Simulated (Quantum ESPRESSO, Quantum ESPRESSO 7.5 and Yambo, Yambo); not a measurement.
## MoSeS (2H monolayer (Janus)): G0W0 with Yambo, start to end

Aim: the G0W0 gap of MoSeS (2H monolayer (Janus)) on PBE, step by step.

Main program and level: Quantum ESPRESSO 7.5 and Yambo 5.3.0; PBE and many-body steps on it, plane waves.

**The experiments to reproduce.**

- Gap 1.755 eV: optical gap, A-exciton transition energy from PL; photoluminescence; 77 K; monolayer (exfoliated MoSe2 monolayer thermally sulfurized at 800 C) on SiO2/Si (“Lifetime of Excitons in Janus Monolayer MoSSe Prepared from Exfoliated MoSe2”, 2021, arxiv:2112.11211).

This is a report of a sequence of runs, with most program output left out.

**1. The structure**

The cell holds 3 atoms: 1 Mo, 1 S and 1 Se. Its edges and angles: a = 3.252 Å, b = 3.252 Å, c = 16.000 Å, α = 90.0°, β = 90.0°, γ = 120.0°. Vacuum lies along c.

The structure was relaxed with PBE. The runs that relaxed it are not among those shown.

**2. Ground state**

This step: Quantum ESPRESSO 7.5; DFT, PBE, plane waves, norm-conserving pseudopotentials.

The ground-state density comes first.

Contents of pw.in:

```
&control
  calculation = 'scf'
  prefix = 'x'
  outdir = 'o'
  pseudo_dir = 'pseudo'
/
&system
  ibrav = 0
  nat = 3
  ntyp = 3
  ecutwfc = 104.0
  nbnd = 27
  force_symmorphic = .true.
/
&electrons
  conv_thr = 1e-10
  electron_maxstep = 80
  mixing_beta = 0.5
/
ATOMIC_SPECIES
  Mo 95.95 Mo.upf
  S 32.06 S.upf
  Se 78.971 Se.upf
CELL_PARAMETERS angstrom
  3.2520931010 -0.0000000003 0.0000000000
  -1.6260465503 2.8163952411 0.0000000000
  0.0000000000 0.0000000000 16.0000000000
ATOMIC_POSITIONS crystal
  Mo 0.3333333333 0.6666666667 0.5036921124
  S 0.6666666667 0.3333333333 0.5991880440
  Se 0.6666666667 0.3333333333 0.3971198436
K_POINTS automatic
  12 12 1 0 0 0
```

Launch:

```
$ OMP_NUM_THREADS=1 mpirun -n 4 pw.x -nk 4 -in pw.in > pw.out
```

Wall time 50 s (4 MPI ranks of Arm Neoverse V1, shared host); peak memory 0.76 GiB.

Numbers from this step:

* total energy: -11419.6235 eV
* gap: 1.560 eV
* k of the valence top: 0, 0, 0
* k of the conduction bottom: 0.3333, 0.3333, 0
* least direct gap: 1.566 eV

The gap is indirect, with the least direct gap 0.006 eV higher.

**3. Bands along the symmetry lines**

Levels along a band path, at the cheap level, show where the edges lie and whether the meshes to come will hold them.

Contents of pw.in:

```
&control
  calculation = 'bands'
  prefix = 'x'
  outdir = 'o'
  pseudo_dir = 'pseudo'
/
&system
  ibrav = 0
  nat = 3
  ntyp = 3
  ecutwfc = 104.0
  nbnd = 28
  force_symmorphic = .true.
/
&electrons
  conv_thr = 1e-9
  electron_maxstep = 80
  diago_full_acc = .true.
  diago_thr_init = 5e-6
/
ATOMIC_SPECIES
  Mo 95.95 Mo.upf
  S 32.06 S.upf
  Se 78.971 Se.upf
CELL_PARAMETERS angstrom
  3.2520931010 -0.0000000003 0.0000000000
  -1.6260465503 2.8163952411 0.0000000000
  0.0000000000 0.0000000000 16.0000000000
ATOMIC_POSITIONS crystal
  Mo 0.3333333333 0.6666666667 0.5036921124
  S 0.6666666667 0.3333333333 0.5991880440
  Se 0.6666666667 0.3333333333 0.3971198436
K_POINTS crystal
  25
  0.00000000 0.00000000 0.00000000 1
  0.06250000 0.00000000 0.00000000 1
  0.12500000 0.00000000 0.00000000 1
  0.18750000 0.00000000 0.00000000 1
  0.25000000 0.00000000 0.00000000 1
  0.31250000 0.00000000 0.00000000 1
  0.37500000 0.00000000 0.00000000 1
  0.43750000 0.00000000 0.00000000 1
  0.50000000 0.00000000 0.00000000 1
  0.47916667 0.04166667 0.00000000 1
  0.45833333 0.08333333 0.00000000 1
  0.43750000 0.12500000 0.00000000 1
  0.41666666 0.16666666 0.00000000 1
  0.39583333 0.20833333 0.00000000 1
  0.37500000 0.25000000 0.00000000 1
  0.35416666 0.29166666 0.00000000 1
  0.33333333 0.33333333 0.00000000 1
  0.29166666 0.29166666 0.00000000 1
  0.25000000 0.25000000 0.00000000 1
  0.20833333 0.20833333 0.00000000 1
  0.16666666 0.16666666 0.00000000 1
  0.12500000 0.12500000 0.00000000 1
  0.08333333 0.08333333 0.00000000 1
  0.04166667 0.04166667 0.00000000 1
  0.00000000 0.00000000 0.00000000 1
```

Run time: 17 s. Hardware: 4 MPI ranks; peak memory 0.54 GiB.

This step gave:

| Item | Value |
| --- | --- |
| gap | 1.560 eV |
| k of the valence top | 0, 0, 0 |
| k of the conduction bottom | 0.3333, 0.3333, 0 |
| least direct gap | 1.566 eV |

The gap is 1.560 eV, as in the run before at this level.

Electronic bands along the path, in eV, zero at the top of the highest filled band:

```csv
point,band 19,band 20,band 21,band 22,band 23,band 24,band 25,band 26
Γ,-1.88,-1.19,-1.19,0.00,2.80,2.80,3.13,3.13
halfway,-2.38,-1.44,-1.40,-0.64,1.93,2.33,2.81,3.72
M,-2.95,-1.86,-0.76,-0.61,2.07,2.49,3.68,4.16
halfway,-3.03,-2.28,-1.86,-0.24,1.96,2.78,3.32,4.14
K,-3.45,-2.87,-2.09,-0.01,1.56,2.84,3.30,4.59
halfway,-3.01,-1.78,-1.15,-0.59,1.73,2.30,2.61,4.00
Γ,-1.88,-1.19,-1.19,0.00,2.80,2.80,3.13,3.13
```

**4. Empty states on the mesh, 6×6×1 mesh, 101 bands**

The sums over transitions need many empty states on a uniform mesh; this step solves for them.

Contents of pw.in:

```
&control
  calculation = 'nscf'
  prefix = 'x'
  outdir = 'o'
  pseudo_dir = 'pseudo'
/
&system
  ibrav = 0
  nat = 3
  ntyp = 3
  ecutwfc = 104.0
  nbnd = 101
  force_symmorphic = .true.
/
&electrons
  conv_thr = 1e-9
  electron_maxstep = 80
  diago_full_acc = .true.
  diago_thr_init = 5e-6
/
ATOMIC_SPECIES
  Mo 95.95 Mo.upf
  S 32.06 S.upf
  Se 78.971 Se.upf
CELL_PARAMETERS angstrom
  3.2520931010 -0.0000000003 0.0000000000
  -1.6260465503 2.8163952411 0.0000000000
  0.0000000000 0.0000000000 16.0000000000
ATOMIC_POSITIONS crystal
  Mo 0.3333333333 0.6666666667 0.5036921124
  S 0.6666666667 0.3333333333 0.5991880440
  Se 0.6666666667 0.3333333333 0.3971198436
K_POINTS automatic
  6 6 1 0 0 0
```

The job ended after 36 s (4 MPI ranks; peak memory 0.97 GiB).

Numbers from this step:

```yaml
gap: 1.560 eV
k_of_the_valence_top: 0, 0, 0
k_of_the_conduction_bottom: 0.3333, 0.3333, 0
least_direct_gap: 1.566 eV
k_points_computed: 7
lowest_point_of_the_top_converged_band_above_the_valence_top: 35.59 eV
```

On this mesh the gap is 1.560 eV.

**5. Conversion and set-up**

This step: Yambo 5.3.0; conversion and set-up on PBE, plane waves, norm-conserving pseudopotentials.

The states are converted to the many-body program's format and the q mesh is built.

Launch:

```
$ (cd o/x.save; p2y > p2y.log; mv SAVE ../..); yambo > setup.log
```

**6. Screening and self-energy, 6×6×1 mesh, 101 bands, screening to 108.8 eV**

G0W0 replaces the xc potential by the self-energy, built once from these orbitals. Only a window of levels is corrected, while the sums run over the empty bands that the input names.

This step: G0W0 on PBE, plane waves, norm-conserving pseudopotentials.

Contents of gw1.in:

```
HF_and_locXC
gw0
dyson
ppa
em1d
rim_cut
rim_w
RandQpts= 3000000
RandGvec= 100 RL
CUTGeo= "slab z"
RandGvecW= 9 RL
EXXRLvcs= 104 Ry
VXCRLvcs= 416 Ry
Chimod= "HARTREE"
% BndsRnXp
 1 | 101 |
%
NGsBlkXp= 8 Ry
% LongDrXp
 1 | 1 | 0 |
%
% GbndRnge
 1 | 101 |
%
DysSolver= "n"
ExtendOut
PPAPntXp= 27.21138 eV
% QPkrange
 1 | 1 | 21 | 24 |
 7 | 7 | 21 | 24 |
%
```

Launch:

```
$ OMP_NUM_THREADS=1 mpirun -n 4 yambo -F gw1.in -J gw1 -C gw1 > gw1.log
```

Numbers from this step:

| Item | Value |
| --- | --- |
| G0W0 gap on the points computed | 2.420 eV |
| starting gap on the mesh | 1.560 eV |
| k of the valence top | 0.3333, 0.3333, 0 |
| k of the conduction bottom | 0.3333, 0.3333, 0 |
| least direct G0W0 gap on the computed points | 2.420 eV |
| Z at the valence top | 0.7376 |
| Z at the conduction bottom | 0.7318 |

The gap on the mesh goes from 1.56 eV to 2.42 eV, a correction of +0.86 eV.

Limits: finite bands, cutoff and mesh; no spin-orbit coupling. v1 is the top filled band, c1 the lowest empty one. Levels before and after the correction, in eV, zero at the valence-band top of each column:

```csv
,conduction bottom,valence top
Kohn-Sham,1.56,0.00
G0W0,2.42,0.00
```

```csv
,level,energy (eV)
Kohn-Sham,(0.333 0.333 0) v2,-2.089
Kohn-Sham,(0.333 0.333 0) v1,-0.006
Kohn-Sham,(0.333 0.333 0) c1,1.560
Kohn-Sham,(0.333 0.333 0) c2,2.838
G0W0,(0.333 0.333 0) v2,-2.561
G0W0,(0.333 0.333 0) v1,0.000
G0W0,(0.333 0.333 0) c1,2.420
G0W0,(0.333 0.333 0) c2,3.617
```

**7. Where the time went**

Times are wall times on the hardware named with each run, good to a factor of about two.

```csv
step,time,memory (GiB)
ground state,50 s,0.76
bands along the symmetry lines,17 s,0.54
empty states on the mesh,36 s,0.97
```

**8. What came out**

```
PBE gap              : 1.56 eV, indirect (only 6 meV under the direct gap)
G0W0 gap on the mesh : 2.42 eV
GW settings          : 6×6×1 mesh, 101 bands, screening to 108.8 eV, Godby-Needs plasmon pole
known limits         : not at the basis limit; no spin-orbit coupling
```

G0W0 moves the gap on the mesh from 1.56 eV to 2.42 eV (+0.86 eV), with Z of 0.74 and 0.73 at the edges. Only 2 of the mesh's irreducible points were corrected, so a valley elsewhere could overtake. The dearest step here is «screening and self-energy». Against experiment, by G0W0@PBE: the direct gap of 2.42 eV lies +0.66 eV from the measured 1.755 eV (exciton, 77 K, on SiO2/Si, 2021). An exciton line or allowed optical edge lies below the quasiparticle gap by the binding energy; a forbidden edge can push the onset above it. The computed sheet is free-standing; a substrate or cover screens it further and lowers both gap and binding, while the exciton line moves little. The calculation has static nuclei and no excitons; a measured gap holds zero-point and thermal motion, which mostly lowers it. Bands and cutoff are finite, so the gap is not at the basis limit. The miss can reach some tenths of an eV and take either sign; the mesh is an error of its own. In the G0W0 run levels were corrected at 2 k points alone, so a gap called «on the mesh» is the least over those, and an edge elsewhere would be missed. The many-body steps are scalar-relativistic: spin-orbit coupling is not in them.

[Paths, hosts, dates, memory and timing lines, banners, echoed tables and standing remarks are left out of the program output.]

[Logs are printed without paths, hosts, clocks, repeated set-up lines and the standing remarks that a program may print on its own settings, such as how far it seeks lower states.]

[Runs of the session that timed out or met a known fault of the program may be left out.]

[Hosts, paths, dates, database ids (printed as entryN), source tags and the programs' standing remarks are cut or masked in the printed files.]
